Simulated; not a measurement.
## F_O (site 1) (0) in a 64-atom cell of VO2F (Cc)

Aim: the structure, spin and electronic states of F_O (site 1) in VO2F (Cc) with charge 0. The model is a cell of 64 host atoms with 1 O taken out and 1 F put in.

Program: an electronic-structure code. Level of theory: plane-wave PAW DFT, PBEsol; relaxation and single points of a defect supercell. Results are calculated unless marked as measured.

### 1. Starting point

The cell holds 64 atoms: 16 V, 31 O and 17 F. Its edges and angles: a = 10.492 Å, b = 10.492 Å, c = 10.358 Å, α = 119.4°, β = 119.4°, γ = 58.5°. It derives from VO2F (space group Cc). Nearest the centre at fractional (0.516, 0.495, 0.529): F30 at 0.00 Å, V42 at 1.69 Å, V17 at 1.85 Å, F32 at 2.58 Å, O45 at 2.59 Å, O36 at 2.60 Å, O44 at 2.60 Å, O19 at 2.63 Å.

The host's dielectric constants go in as inputs: principal values (4.32, 4.78, 6.43) for the electrons alone, principal values (7.47, 17.42, 45.45) with the ions, from a response run on this crystal (DFPT, PBEsol) at that run's own cell.

The cell's shortest repeat is 10.3 Å.

The total moment is held at 1 μB.

### 2. Geometry, PBEsol

Each atom starts 0.05 Å or so off its site in a random direction. Forces are taken at one point at (¼, ¼, ¼). The electron count is odd, so at least one spin is unpaired; this run locks the moment at 1 μB.

The input, q0_M1.relax/input.yaml:

```yaml
crystal:
  lattice:
    - [9.1549039, -5.12504429, -0.00491974]
    - [9.1549039, 5.12504429, -0.00491974]
    - [-5.82112496, 0.0, 8.56778155]
  atoms:
    - { symbol: V, position: [0.38322631, 0.11783034, 0.39806361] }
    - { symbol: V, position: [0.11783034, 0.38322631, 0.14806361] }
    - { symbol: O, position: [0.24473451, 0.04972783, 0.30481959] }
    - { symbol: O, position: [-0.00486438, 0.51556765, 0.27941629] }
    - { symbol: O, position: [0.04972783, 0.24473451, 0.05481959] }
    - { symbol: O, position: [0.51556765, -0.00486438, 0.02941629] }
    - { symbol: F, position: [0.27176588, 0.30079637, 0.33587651] }
    - { symbol: F, position: [0.30079637, 0.27176588, 0.08587651] }
    - { symbol: V, position: [0.38322631, 0.11783034, 0.89806361] }
    - { symbol: V, position: [0.11783034, 0.38322631, 0.64806361] }
    - { symbol: O, position: [0.24473451, 0.04972783, 0.80481959] }
    - { symbol: O, position: [-0.00486438, 0.51556765, 0.77941629] }
    - { symbol: O, position: [0.04972783, 0.24473451, 0.55481959] }
    - { symbol: O, position: [0.51556765, -0.00486438, 0.52941629] }
    - { symbol: F, position: [0.27176588, 0.30079637, 0.83587651] }
    - { symbol: F, position: [0.30079637, 0.27176588, 0.58587651] }
    - { symbol: V, position: [0.38322631, 0.61783034, 0.39806361] }
    - { symbol: V, position: [0.11783034, 0.88322631, 0.14806361] }
    - { symbol: O, position: [0.24473451, 0.54972783, 0.30481959] }
    - { symbol: O, position: [-0.00486438, 1.01556765, 0.27941629] }
    - { symbol: O, position: [0.04972783, 0.74473451, 0.05481959] }
    - { symbol: O, position: [0.51556765, 0.49513562, 0.02941629] }
    - { symbol: F, position: [0.27176588, 0.80079637, 0.33587651] }
    - { symbol: F, position: [0.30079637, 0.77176588, 0.08587651] }
    - { symbol: V, position: [0.38322631, 0.61783034, 0.89806361] }
    - { symbol: V, position: [0.11783034, 0.88322631, 0.64806361] }
    - { symbol: O, position: [0.24473451, 0.54972783, 0.80481959] }
    - { symbol: O, position: [-0.00486438, 1.01556765, 0.77941629] }
    - { symbol: O, position: [0.04972783, 0.74473451, 0.55481959] }
    - { symbol: F, position: [0.51556765, 0.49513562, 0.52941629] }
    - { symbol: F, position: [0.27176588, 0.80079637, 0.83587651] }
    - { symbol: F, position: [0.30079637, 0.77176588, 0.58587651] }
    - { symbol: V, position: [0.88322631, 0.11783034, 0.39806361] }
    - { symbol: V, position: [0.61783034, 0.38322631, 0.14806361] }
    - { symbol: O, position: [0.74473451, 0.04972783, 0.30481959] }
    - { symbol: O, position: [0.49513562, 0.51556765, 0.27941629] }
    - { symbol: O, position: [0.54972783, 0.24473451, 0.05481959] }
    - { symbol: O, position: [1.01556765, -0.00486438, 0.02941629] }
    - { symbol: F, position: [0.77176588, 0.30079637, 0.33587651] }
    - { symbol: F, position: [0.80079637, 0.27176588, 0.08587651] }
    - { symbol: V, position: [0.88322631, 0.11783034, 0.89806361] }
    - { symbol: V, position: [0.61783034, 0.38322631, 0.64806361] }
    - { symbol: O, position: [0.74473451, 0.04972783, 0.80481959] }
    - { symbol: O, position: [0.49513562, 0.51556765, 0.77941629] }
    - { symbol: O, position: [0.54972783, 0.24473451, 0.55481959] }
    - { symbol: O, position: [1.01556765, -0.00486438, 0.52941629] }
    - { symbol: F, position: [0.77176588, 0.30079637, 0.83587651] }
    - { symbol: F, position: [0.80079637, 0.27176588, 0.58587651] }
    - { symbol: V, position: [0.88322631, 0.61783034, 0.39806361] }
    - { symbol: V, position: [0.61783034, 0.88322631, 0.14806361] }
    - { symbol: O, position: [0.74473451, 0.54972783, 0.30481959] }
    - { symbol: O, position: [0.49513562, 1.01556765, 0.27941629] }
    - { symbol: O, position: [0.54972783, 0.74473451, 0.05481959] }
    - { symbol: O, position: [1.01556765, 0.49513562, 0.02941629] }
    - { symbol: F, position: [0.77176588, 0.80079637, 0.33587651] }
    - { symbol: F, position: [0.80079637, 0.77176588, 0.08587651] }
    - { symbol: V, position: [0.88322631, 0.61783034, 0.89806361] }
    - { symbol: V, position: [0.61783034, 0.88322631, 0.64806361] }
    - { symbol: O, position: [0.74473451, 0.54972783, 0.80481959] }
    - { symbol: O, position: [0.49513562, 1.01556765, 0.77941629] }
    - { symbol: O, position: [0.54972783, 0.74473451, 0.55481959] }
    - { symbol: O, position: [1.01556765, 0.49513562, 0.52941629] }
    - { symbol: F, position: [0.77176588, 0.80079637, 0.83587651] }
    - { symbol: F, position: [0.80079637, 0.77176588, 0.58587651] }
  host:
    repeats: [2, 2, 2]
    atoms:
      - { symbol: V, position: [0.76645262, 0.23566067, 0.79612723] }
      - { symbol: V, position: [0.23566067, 0.76645262, 0.29612723] }
      # ... 6 more atoms of the perfect host
basis:
  ecutwfc: 420
  xc_grid: 2
hamiltonian:
  xc: pbesol
kpoints:
  mp_grid: { grid: [1, 1, 1], shift: [0.25, 0.25, 0.25] }
magnetization:
  spin_polarized: true
  initial_magnetization: 1
  spin_locking: { lock_magnetization: hard }
scf:
  occupations: { method: fixed }
  max_iter: 80
output:
  forces: true
  charged_corrections:
    epsilon: [[5.36, 0.0, -1.05], [0.0, 4.78, 0.0], [-1.05, 0.0, 5.39]]
    static_epsilon: [[25.77, 0.0, -18.98], [0.0, 17.42, 0.0], [-18.98, 0.0, 27.15]]
    defect_position: [0.515568, 0.495136, 0.529416]
relax:
  f_tol: 0.02
  max_steps: 80
  random_displacement: { amplitude: 0.05, seed: 84 }
checkpoint:
  write: "../q0_M1.relax.run"
  compress: false
  write_wavefunctions: true
  write_every: 100000
```

Run with:

```bash
$ dft run input.yaml --threads 4 --pin off --max-ram 7536MiB --backend cpu --events-out ev --progress --plain --runs-dir out
```

Numbers of over 12 decimals in the logs are rounded to 6 here.

Log:

```text
[... repeated set-up lines and file paths are left out, and long positions are rounded to six places ...]
Engine: dft, aarch64-unknown-linux-gnu
Pseudopotentials: kind: paw
Pseudopotential: V, paw, valence charge 13, recommended cutoff 420 eV (normal), V.paw
Pseudopotential: O, paw, valence charge 6, recommended cutoff 420 eV (normal), O.paw
Pseudopotential: F, paw, valence charge 7, recommended cutoff 420 eV (normal), F.paw
Functional definition: PBEsol
  exchange = pbesol_x
  correlation = pbesol_c
Crystal: 64 atoms, lattice volume = 803.695 Å³
Basis set: ecut = 420 eV, 15709 PW (Γ), exchange–correlation on 144×144×144 points (8 copies of the dense FFT grid, shifted against one another)
Bands: 321, of which v1, the nominal top of the filled ones, is band 257 counted from 1 (256 counted from 0)
Symmetry: 1 space group operations
k-points: 1
Non-local potential: V, projectors of the file, l = 0: 3, l = 1: 2, l = 2: 3, l = 3: 1
Non-local potential: O, projectors of the file, l = 0: 2, l = 1: 2, l = 2: 1
Non-local potential: F, projectors of the file, l = 0: 2, l = 1: 2, l = 2: 1
PAW form: soft (Blöchl's): semilocal exchange-correlation on the pseudo side does not see the compensation charge
PAW frozen core: V, regenerated for the run's functional, and the local potential with it (the file was generated under x = pbe(κ = 0.804, μ = 0.219515), c = pbe(β = 0.066725))
PAW frozen core: O, regenerated for the run's functional, and the local potential with it (the file was generated under x = pbe(κ = 0.804, μ = 0.219515), c = pbe(β = 0.066725))
PAW frozen core: F, regenerated for the run's functional, and the local potential with it (the file was generated under x = pbe(κ = 0.804, μ = 0.219515), c = pbe(β = 0.066725))
PAW one-centre angular grid: V, 590 points (default); XC on 64 Gauss nodes
PAW one-centre angular grid: O, 110 points (default); XC on 64 Gauss nodes
PAW one-centre angular grid: F, 110 points (default); XC on 64 Gauss nodes
Initial density: superposition of atomic densities (chi_scale 0.1, normalization cell, long waves kept (reshape's long-wave potential 0.39 eV rms))
Starting moments: Σ|m| = 1 μB on 64 of 64 sites
Initial wavefunctions: pseudopotential atomic-orbital guess
Functional: x = pbesol(κ = 0.804, μ = 0.123457), c = pbesol(β = 0.046)
SCF iter   1: F=—  HF=-77337.137199 eV  |F-HF|=—  |Δ(HF+E_count)|=         —  Δρ=2.38e-1 (↑2.38e-1 ↓2.38e-1)  dr2=2.48e3  dr2_m=2.91e-2  M=1.000 μB ∫|m|=1.017 μB  β_m=0.30  ethr=3.10e-3  ⟨swp⟩=4.0  Hψ=1802  notcnv=0  defer=106
preconditioner: auto → Resta (q_TF=auto, 2.532 Å⁻¹)  ε∞=7.9  [insulator: Δε(μ)=0.041 eV  Ē_g=9.810 eV  n_scr=210 (ndim 8)  ℏωp=25.7 eV  f_vac=0.096  ε∞_Penn≈7.9]
spin=Collinear: Resta preconditioning applied to the charge; magnetization (m = ρ↑ − ρ↓) channel mixes plain (no charge-response kernel on spin).
SCF iter   2: F=—  HF=-77260.290517 eV  |F-HF|=—  |Δ(HF+E_count)|=    7.68e1  Δρ=1.12e-1 (↑1.12e-1 ↓1.12e-1)  dr2=3.12e2  dr2_m=5.86e-1  M=1.000 μB ∫|m|=1.080 μB  β_m=0.27  ethr=3.10e-3  ⟨swp⟩=4.0  Hψ=1902  notcnv=0  defer=118
SCF iter   3: F=—  HF=-77205.242337 eV  |F-HF|=—  |Δ(HF+E_count)|=    5.50e1  Δρ=5.81e-2 (↑5.75e-2 ↓5.81e-2)  dr2=7.34e1  dr2_m=2.10e-1  M=1.000 μB ∫|m|=1.095 μB  β_m=0.43  ethr=3.10e-3  ⟨swp⟩=3.0  Hψ=1461  notcnv=0  defer=119
SCF iter   4: F=—  HF=-77189.882617 eV  |F-HF|=—  |Δ(HF+E_count)|=    1.54e1  Δρ=1.97e-2 (↑1.97e-2 ↓1.69e-2)  dr2=8.45e0  dr2_m=1.76e-1  M=1.000 μB ∫|m|=1.143 μB  β_m=0.52  ethr=3.10e-3  ⟨swp⟩=3.0  Hψ=1209  notcnv=0  defer=124
SCF iter   5: F=—  HF=-77189.989138 eV  |F-HF|=—  |Δ(HF+E_count)|=   1.07e-1  Δρ=2.27e-2 (↑2.27e-2 ↓1.51e-2)  dr2=1.44e1  dr2_m=2.44e-1  M=1.000 μB ∫|m|=1.169 μB  β_m=0.42  ethr=1.65e-3  ⟨swp⟩=2.5  Hψ=1178  notcnv=0  defer=123
SCF iter   6: F=—  HF=-77189.021985 eV  |F-HF|=—  |Δ(HF+E_count)|=   9.67e-1  Δρ=1.72e-2 (↑1.72e-2 ↓8.09e-3)  dr2=6.49e0  dr2_m=3.71e-1  M=1.000 μB ∫|m|=1.408 μB  β_m=0.51  ethr=1.65e-3  ⟨swp⟩=3.0  Hψ=1679  notcnv=0  defer=122
SCF iter   7: F=—  HF=-77189.112266 eV  |F-HF|=—  |Δ(HF+E_count)|=   9.03e-2  Δρ=1.35e-2 (↑1.35e-2 ↓8.14e-3)  dr2=4.36e0  dr2_m=1.31e-1  M=1.000 μB ∫|m|=1.326 μB  β_m=0.41  ethr=1.27e-3  ⟨swp⟩=3.0  Hψ=1175  notcnv=0  defer=122
SCF iter   8: F=—  HF=-77188.748020 eV  |F-HF|=—  |Δ(HF+E_count)|=   3.64e-1  Δρ=5.74e-3 (↑5.74e-3 ↓4.83e-3)  dr2=9.71e-1  dr2_m=2.79e-2  M=1.000 μB ∫|m|=1.346 μB  β_m=0.39  ethr=8.50e-4  ⟨swp⟩=2.5  Hψ=758  notcnv=0  defer=122
SCF iter   9: F=—  HF=-77188.691508 eV  |F-HF|=—  |Δ(HF+E_count)|=   5.65e-2  Δρ=5.61e-3 (↑5.61e-3 ↓2.61e-3)  dr2=5.66e-1  dr2_m=4.56e-2  M=1.000 μB ∫|m|=1.396 μB  β_m=0.59  ethr=1.89e-4  ⟨swp⟩=2.5  Hψ=746  notcnv=0  defer=125
SCF iter  10: F=—  HF=-77188.716028 eV  |F-HF|=—  |Δ(HF+E_count)|=   2.45e-2  Δρ=3.87e-3 (↑3.87e-3 ↓2.84e-3)  dr2=4.59e-1  dr2_m=6.74e-3  M=1.000 μB ∫|m|=1.403 μB  β_m=0.48  ethr=1.10e-4  ⟨swp⟩=2.5  Hψ=955  notcnv=0  defer=125
SCF iter  11: F=—  HF=-77188.695822 eV  |F-HF|=—  |Δ(HF+E_count)|=   2.02e-2  Δρ=1.58e-3 (↑1.58e-3 ↓1.05e-3)  dr2=5.04e-2  dr2_m=5.13e-3  M=1.000 μB ∫|m|=1.413 μB  β_m=0.49  ethr=8.95e-5  ⟨swp⟩=2.5  Hψ=749  notcnv=0  defer=125
[...]
relax step   1: F+E_penalty+E_count = -77188.71681909 eV  Δ(F+E_penalty+E_count) = +0.000e0 eV  max|allowed force component| = 3.397e0 eV/Å  Δτ_max = 0.0000 Å  (22 SCF iters, dr2 threshold 1.00e-5 eV, accepted)
[...]
relax step   2: F+E_penalty+E_count = -77190.08454931 eV  Δ(F+E_penalty+E_count) = -1.368e0 eV  max|allowed force component| = 1.673e0 eV/Å  Δτ_max = 0.0655 Å  (9 SCF iters, dr2 threshold 1.00e-4 eV, accepted)
relax step   3: F+E_penalty+E_count = -77190.41525981 eV  Δ(F+E_penalty+E_count) = -3.307e-1 eV  max|allowed force component| = 8.109e-1 eV/Å  Δτ_max = 0.2000 Å  (12 SCF iters, dr2 threshold 1.00e-4 eV, accepted)
relax step   4: F+E_penalty+E_count = -77190.74076241 eV  Δ(F+E_penalty+E_count) = -3.255e-1 eV  max|allowed force component| = 2.675e-1 eV/Å  Δτ_max = 0.2000 Å  (12 SCF iters, dr2 threshold 1.00e-4 eV, accepted)
relax step   5: F+E_penalty+E_count = -77190.75258501 eV  Δ(F+E_penalty+E_count) = -1.182e-2 eV  max|allowed force component| = 3.431e-1 eV/Å  Δτ_max = 0.2000 Å  (13 SCF iters, dr2 threshold 7.79e-6 eV, accepted)
relax step   6: F+E_penalty+E_count = -77190.75943631 eV  Δ(F+E_penalty+E_count) = -6.851e-3 eV  max|allowed force component| = 2.964e-1 eV/Å  Δτ_max = 0.2000 Å  (12 SCF iters, dr2 threshold 1.28e-5 eV, accepted)
relax step   7: F+E_penalty+E_count = -77190.75301253 eV  Δ(F+E_penalty+E_count) = +6.424e-3 eV  max|allowed force component| = 3.000e-1 eV/Å  Δτ_max = 0.2000 Å  (12 SCF iters, dr2 threshold 6.55e-5 eV, rejected (line search))
relax step   8: F+E_penalty+E_count = -77190.81062380 eV  Δ(F+E_penalty+E_count) = -5.119e-2 eV  max|allowed force component| = 5.854e-2 eV/Å  Δτ_max = 0.1000 Å  (17 SCF iters, accepted)
[...]
relax step   9: F+E_penalty+E_count = -77190.81221837 eV  Δ(F+E_penalty+E_count) = -1.595e-3 eV  max|allowed force component| = 1.688e-2 eV/Å  Δτ_max = 0.0187 Å  (12 SCF iters, accepted)
NSCF: frozen V_eff on 1 k-points
the band table was solved once a step of the walk had ended and its energy, with any forces and stress, was formed, with the checks that follow a solve (2412 applications of the Hamiltonian). They found nothing against the state; [...]
SCF converged after 12 iterations
Stability checked in part: among states of this total moment the steps that led to this state did not find it unstable. No probe was made; neither looks for a lower state of another moment (fixed_total_moment; see scf.lower_state_search)
Magnetization: 1.0000 μB (257.0000 up, 256.0000 down)
Absolute magnetization: 1.5342 μB (∫|ρ↑−ρ↓|, with the PAW one-centre terms)
Spin contamination: 0.0083 ħ² per cell (⟨S²⟩ above its minimum at these occupations)
Per-site moments (μB) at R_I (Å): [(0.000206761, 0.662873), (0.000183364, 0.663683), (-0.000437395, 0.662873), [... 61 left out ...]
Free energy (F): -77190.812218 eV
Harris-Foulkes:  -77190.812218 eV  (|F-HF|=8.63e-8)
Internal energy: -77190.812218 eV  (E = F + TS)
E sigma→0 (E₀):  -77190.812218 eV
Fermi energy:    5.015950 (↑ 5.015950, ↓ 3.544180) eV
--- Per-component energies (eV) ---
  E_band       = -6397.450839
  E_kinetic    = 14244.304081
  E_local      = -50726.309730  (includes V_loc(G=0)·N_el)
  E_nonlocal   = 1951.935404
  E_hartree    = 20313.730669
  E_xc         = -5633.267168
  E_vxc        = -7213.755221  (∫ρ·V_xc dr)
  E_paw        = -25332.193488  (= ΣΔE_a)
  E_vpaw       = -5281.200044  (= ΣTr[D̂ρ^β])
  E_aug_tail   = 0.114313  (compensation charges beyond the density's cutoff)
  E_ewald      = -32013.336614
  E_core_change = 4.210316  (= ΣΔE_core)
  E_smearing   = -0.000000  (= −TS)
  E_closure    = -0.000000  (closes the sum)
  Σ components = -77190.812218   (vs F -77190.812218, Δ=0.00e0)
--- Forces (eV/Å), atoms counted from 1 ---
  atom   1  V      0.00286894     0.00169382    -0.01280499
  atom   2  V      0.00668161    -0.00391749     0.00168126
  [... 14 atoms left out ...]
  atom  17  V      0.00147579    -0.01179772     0.01147201
  [... 1 atom left out ...]
  atom  19  O     -0.00346145    -0.00397303     0.00386743
  [... 10 atoms left out ...]
  atom  30  F      0.00517704    -0.00932438     0.00289837
  [... 1 atom left out ...]
  atom  32  F      0.00414640     0.00426624     0.00155734
  [... 3 atoms left out ...]
  atom  36  O      0.00096409     0.00826621    -0.00583565
  [... 5 atoms left out ...]
  atom  42  V      0.01092568     0.00787025    -0.00119200
  [... 1 atom left out ...]
  atom  44  O      0.00261311    -0.00112659    -0.00962033
  atom  45  O      0.01059925     0.00443858     0.00266089
  [... 2 atoms left out ...]
  atom  48  F     -0.00820600     0.00699329     0.00274166
  [... 12 atoms left out ...]
  atom  61  O      0.00246124     0.00159837     0.00358303
  [... 3 atoms left out ...]
  max |Σ_I F_I| component: 3.98e-5 eV/Å
--- Band table (eV) ---
  k-point 0 ↑: bands = ["-60.5663", "-60.5368", "-60.3883", "-60.3860", [... 313 left out ...] "9.0598", "9.1310", "9.4425", "9.5897"]
  k-point 0 ↓: bands = ["-60.4042", "-60.3879", "-60.3856", "-60.3844", [... 313 left out ...] "9.0943", "9.1676", "9.4819", "9.6217"]
--- Relaxed structure (9 steps of the walk, 8 accepted, 0 SCFs on fresh bases) ---
  F+E_penalty+E_count = -77190.81221837 eV   max|allowed force component| = 1.688e-2 eV/Å
  atoms:
    - { symbol: V, position: [0.380690, 0.118606, 0.395877] }
    - { symbol: V, position: [0.117235, 0.381921, 0.145958] }
    [... 14 atoms left out ...]
    - { symbol: V, position: [0.380003, 0.625178, 0.397465] }
    [... 1 atom left out ...]
    - { symbol: O, position: [0.245404, 0.552674, 0.303468] }
    [... 10 atoms left out ...]
    - { symbol: F, position: [0.511962, 0.500274, 0.532946] }
    [... 1 atom left out ...]
    - { symbol: F, position: [0.294221, 0.777377, 0.574340] }
    [... 3 atoms left out ...]
    - { symbol: O, position: [0.499106, 0.515278, 0.284737] }
    [... 5 atoms left out ...]
    - { symbol: V, position: [0.624251, 0.379934, 0.670062] }
    [... 1 atom left out ...]
    - { symbol: O, position: [0.504524, 0.507491, 0.784750] }
    - { symbol: O, position: [0.552559, 0.244894, 0.560908] }
    [... 2 atoms left out ...]
    - { symbol: F, position: [0.788849, 0.283219, 0.573754] }
    [... 12 atoms left out ...]
    - { symbol: O, position: [0.551112, 0.744473, 0.558835] }
    [... 3 atoms left out ...]
```

The job ended after 6.2 min (4 threads of Arm Neoverse V1, shared host; peak memory 3 GiB; 24 min of CPU time).

Relaxation path:

```tsv
step	energy less that of the first step (eV)	largest force component (eV/Å)
1	0.0000	3.3968
2	-1.3677	1.6730
3	-1.6984	0.8109
4	-2.0239	0.2675
5	-2.0358	0.3431
6	-2.0426	0.2964
7	-2.0362	0.3000
8	-2.0938	0.0585
9	-2.0954	0.0169
```

Relaxation step 7 was tried and not accepted.

The atoms that moved most (Å, from the sites as typed, ahead of the random displacement, the mean shift of all atoms taken out):

```tsv
atom	dx	dy	dz	length
V42	-0.099	-0.052	0.187	0.218
F47	0.112	-0.116	-0.075	0.177
F31	0.067	-0.113	-0.111	0.172
F48	0.066	0.118	-0.105	0.171
F40	0.059	0.084	-0.123	0.161
F24	0.042	0.101	-0.097	0.146
F39	0.061	-0.078	-0.101	0.141
F23	0.101	-0.061	-0.062	0.133
```

The largest force component ends at 0.0169 eV/Å, within the tolerance of 0.02 eV/Å. The energy fell by 2.10 eV, counted from the randomly displaced start.

Neighbours of F30 at the end:

```tsv
atom	distance (Å)
V42	1.887
V17	1.899
F48	2.574
F32	2.579
O36	2.586
O44	2.610
O45	2.625
O19	2.631
O61	2.669
O59	2.690
```

[end of part 1 of 2]

[Logs are printed without paths, hosts, clocks, repeated set-up lines and the standing remarks that a program may print on its own settings, such as how far it seeks lower states.]

[Hosts, paths, dates, database ids (printed as entryN), source tags and the programs' standing remarks are cut or masked in the printed files.]

[A defect's name tells the site on which it was built; relaxed atoms can leave that site.]

[For some hosts the program warned that the k-mesh of the response run may be too coarse for force constants and the static dielectric constant; such warnings are not shown here.]
